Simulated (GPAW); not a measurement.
# A single oscillator for the refractive index and group index of KMgF₃ below its absorption edge

KMgF₃ is a cubic fluoride perovskite, transparent far into the ultraviolet. A designer of windows or lenses needs its index at many wavelengths, and for short pulses also its group index, which sets the delay. Can two values of the index, taken well below the absorption edge, supply the rest through a single oscillator? The first attempt below contains an error, which a check exposes and which is then corrected.

## The oscillator law

Below the edge the crystal does not absorb, so $\varepsilon_2=0$ and $\varepsilon_1=n^2$. Causality ties the index to the absorption at higher energies:

$$n^2-1=\frac{2}{\pi}\int\frac{E'\varepsilon_2(E')}{E'^2-E^2}\,dE'.$$

The one approximation is to replace the whole absorption spectrum by a single effective transition at $E_0$. This gives the form of Wemple and DiDomenico,

$$n^2-1=\frac{E_dE_0}{E_0^2-E^2},\qquad y\equiv\frac{1}{n^2-1}=\frac{E_0}{E_d}-\frac{E^2}{E_0E_d}.$$

Expanding both expressions for $n^2-1$ in $E^2$ and comparing the first two terms gives $E_0^2=M_{-1}/M_{-3}$, with $M_{-k}=\int E'^{-k}\varepsilon_2\,dE'$. The oscillator energy is thus an average over the spectrum and not the energy of a particular transition.

| quantity | symbol | value | unit | origin |
| --- | --- | --- | --- | --- |
| origin of the cell | $\text{cell}$ | measured (diffraction) | – | structure |
| k-point mesh of the calculation | $\mathbf{k}$ | 8×8×8 | – | setting of the run |
| Lorentzian broadening of the spectrum | $\eta$ | 0.1 | eV | setting of the run |
| least direct gap | $E_g^{dir}$ | 7.291 | eV | computed [1] |
| first photon energy | $E_a$ | 1.84 | eV | chosen condition |
| ε₁ there | $\varepsilon_a$ | 2.1420 | – | computed [2] |
| second photon energy | $E_b$ | 3.636 | eV | chosen condition |
| ε₁ there | $\varepsilon_b$ | 2.2077 | – | computed [2] |
| photon energy of the prediction | $E_c$ | 5.816 | eV | chosen condition |
| least gap (indirect), without dipole strength at fixed ions | $E_g^{ind}$ | 6.968 | eV | computed [1] |
| static constant in the RPA with local fields | $\varepsilon_{LF}$ | 2.016 | – | computed [2] |

[1] Computed: GPAW 26.7.0, DFT, LDA, plane-wave PAW (GPAW data sets), scalar-relativistic, bands on a dense mesh at fixed density.

[2] Computed: GPAW 26.7.0, DFT, LDA, plane-wave PAW (GPAW data sets), scalar-relativistic, linear-response TDDFT, optical limit.

Constants: $hc$ = 1239.8 eV nm.

The cell was measured by diffraction; starting structures of one or more of the runs came from the Crystallography Open Database. The optical inputs are computed values, for electrons responding independently and ions held fixed.

## A first value of the oscillator energy

The data give $\varepsilon_1$, and the index is its root. The reciprocal of what the crystal adds to the vacuum index is, at the two energies,

$$u_a=\frac{1}{\sqrt{2.1420}-1},\qquad u_b=\frac{1}{\sqrt{2.2077}-1}.$$

A straight line against $E^2$ has the downward slope $s_u=(u_a-u_b)/(3.636^2-1.840^2)$. The oscillator energy is the root of intercept over slope; with all digits kept in the calculator,

$$E_0=\sqrt{\frac{u_a+s_u\times1.840^2}{s_u}}=14.8\ \text{eV}.$$

## The check

An oscillator made to pass through the first point must also reach the second. Dividing the law at $E_b$ by the law at $E_a$ and subtracting one gives the rise between them:

$$\varepsilon_b-\varepsilon_a=(\varepsilon_a-1)\frac{E_b^2-E_a^2}{E_0^2-E_b^2}.$$

With $E_0=14.8$ eV the right side is about 0.055. The data rise by $2.2077-2.1420=0.0657$. Inputs given to four decimals cannot explain such a gap.

The fault lies in $u$, which was built from $n-1$. The law holds for the susceptibility $n^2-1$, the quantity to which each transition adds its share. Since $n-1=(n^2-1)/(n+1)$, and $n+1$ itself grows with photon energy, $n-1$ rises relatively more slowly than $n^2-1$. The dispersion looked too weak and the oscillator was placed too high.

## The corrected fit

With the susceptibility in its place,

$$y_a=\frac{1}{2.1420-1}=0.87566,\qquad y_b=\frac{1}{2.2077-1}=0.82802.$$

The slope, with its sign reversed, is

$$s=\frac{1}{E_0E_d}=\frac{0.87566-0.82802}{3.636^2-1.840^2}=\frac{0.04764}{9.835}=0.004844\ \text{eV}^{-2},$$

and the intercept is

$$y_0=\frac{E_0}{E_d}=0.87566+0.004844\times1.840^2=0.89206.$$

The two parameters follow:

$$E_0=\sqrt{\frac{y_0}{s}}=\sqrt{\frac{0.89206}{0.004844}}=13.6\ \text{eV},$$

$$E_d=\frac{1}{\sqrt{y_0s}}=\frac{1}{\sqrt{0.89206\times0.004844}}=15.2\ \text{eV}.$$

The check now gives a rise of about 0.065, which agrees with the data within the rounding of $E_0$. It must do so, since two parameters were fitted to two points; the check guards against slips but does not test the law.

The slope rests on a small difference. Rounding of the inputs can shift it by about 0.2 %, and $E_0$, which goes nearly as $s^{-1/2}$, by half as much.

## Predictions

The static limit is

$$n^2(0)=1+\frac{1}{y_0}=1+\frac{1}{0.89206}=2.121.$$

"Static" refers to the electrons alone. In the infrared the polar lattice also responds and lowers the index, which this law does not describe.

The third photon energy, 5.816 eV, corresponds to the wavelength

$$\lambda_c=\frac{hc}{E_c}=\frac{1239.8\ \text{eV nm}}{5.816\ \text{eV}}=213.2\ \text{nm}.$$

There $sE_c^2=0.004844\times5.816^2=0.1639$, and $y_0-sE_c^2=0.7282$, so

$$n_c=\sqrt{1+\frac{1}{0.7282}}=1.541.$$

For the group index, differentiating $n^2-1=1/(y_0-sE^2)$ gives $n\,dn/dE=(n^2-1)^2sE$. Hence

$$n_g=n+E\frac{dn}{dE}=n+\frac{(n^2-1)^2sE^2}{n},$$

$$n_g=1.541+\frac{(1.541^2-1)^2\times0.004844\times5.816^2}{1.541}=1.742.$$

Finally, the oscillator is compared with the least direct gap:

$$\frac{E_0}{E_g^{dir}}=\frac{13.6}{7.291}=1.87.$$

The least gap of all, 6.968 eV, is indirect and carries no dipole strength with the ions fixed, so the direct gap marks the edge here.

| step | symbol | value | unit |
| --- | --- | --- | --- |
| 1/(n² − 1) at the first energy | $y_a$ | 0.87566 | – |
| the same at the second energy | $y_b$ | 0.82802 | – |
| minus the slope against E² | $s$ | 0.004844 | 1/eV² |
| intercept | $y_0$ | 0.89206 | – |
| oscillator energy | $E_0$ | 13.6 | eV |
| dispersion energy | $E_d$ | 15.2 | eV |
| static limit of n² | $n^2(0)$ | 2.121 | – |
| predicted index | $n_c$ | 1.541 | – |
| wavelength of the prediction | $\lambda_c$ | 213.2 | nm |
| group index | $n_g$ | 1.742 | – |
| oscillator energy over the least direct gap | $E_0/E_g^{dir}$ | 1.87 | – |

## Against the full spectrum

| quantity | model | reference value | unit | model less reference |
| --- | --- | --- | --- | --- |
| index at the third energy, against the root of the computed ε₁ | 1.541 | 1.549 (a) | – | −0.0080 (−0.5 %) |
| group index, against a centred difference of the computed index curve | 1.742 | 1.815 (a) | – | −0.073 (−4.0 %) |
| static limit, against the computed ε∞ (independent particles) | 2.121 | 2.122 (a) | – | −0.0010 (−0.0 %) |

(a) Full calculation, as in [2].

The references come from the same computed spectrum as the two inputs, so the comparison tests the shape of the oscillator law and not the accuracy of the spectrum. The static limit is low by only one unit in the last digit. The index at 213.2 nm is 0.5 % low and the group index 4.0 % low.

The second figure understates the failure. The dispersive part, $n_g-n$, is about 0.20 in the fit and about 0.27 in the reference, so the slope of the index is about a quarter too small.

The sign of the miss can be shown. Write $x=E^2$ and let the spectrum consist of many transitions, $g(x)=n^2-1=\sum_i f_i/(x_i-x)$ with positive $f_i$. Then

$$\left(\frac1g\right)''=\frac{2g'^2-g\,g''}{g^3}\le0,$$

because the Cauchy–Schwarz inequality gives $\left[\sum f_i/(x_i-x)^2\right]^2\le\sum f_i/(x_i-x)\,\sum f_i/(x_i-x)^3$. The true curve of $1/(n^2-1)$ therefore bends downwards, and a line through two low points lies above it everywhere outside the interval between them. The predicted index must come out low at higher energy, and so must the static limit, though by far less because it lies close to the fitted points. The slope suffers more because it weighs each transition by the square of $1/(x_i-x)$, which favours those nearest the edge.

The broadening of 0.1 eV is a much smaller matter. The third energy lies about 1.5 eV below the direct gap, and the broadening changes even the contribution of transitions at the edge by only about half a percent.

For the real crystal, other errors outweigh the 0.5 %. Local fields lower the computed static constant from 2.122 to 2.016, or the index by about 0.04, five times the oscillator's miss at 213.2 nm. The LDA also places the edge too low, so the real dispersion at this wavelength should be weaker than computed. Excitons, absent here, return some strength towards the edge and act the other way.

## What the miss says about KMgF₃

Well below the edge, the light senses the absorption of KMgF₃ only through an average centred at nearly twice the direct gap. Most of the polarisability must therefore come from transitions well above the threshold, as expected where electrons leave filled fluorine 2p bands for empty cation states spread over a wide range. At 5.816 eV the weaker absorption near the threshold begins to count separately. Its effect on the index is still slight, so two low-energy points give it to half a percent at this distance from the edge. That is enough to estimate the reflection of a window, but not to design a lens. For pulse delay, the fit needs a point nearer the edge or a second oscillator.

Measured cost of this study's runs, whether or not they are used above (GPAW, LDA, KMgF3, 5 atoms, cutoff 500 eV), all on 1 thread of Arm Neoverse V2, shared host:

| run | k-mesh | local-field cutoff | wall time |
| --- | --- | --- | --- |
| SCF | 6×6×6 | – | 12 s |
| states at fixed density | 8×8×8 | – | 52 s |
| dielectric function | 8×8×8 | 50 eV | 10 s |

Each time is that of one step. Some steps read the files of earlier runs, which need not all be listed here.
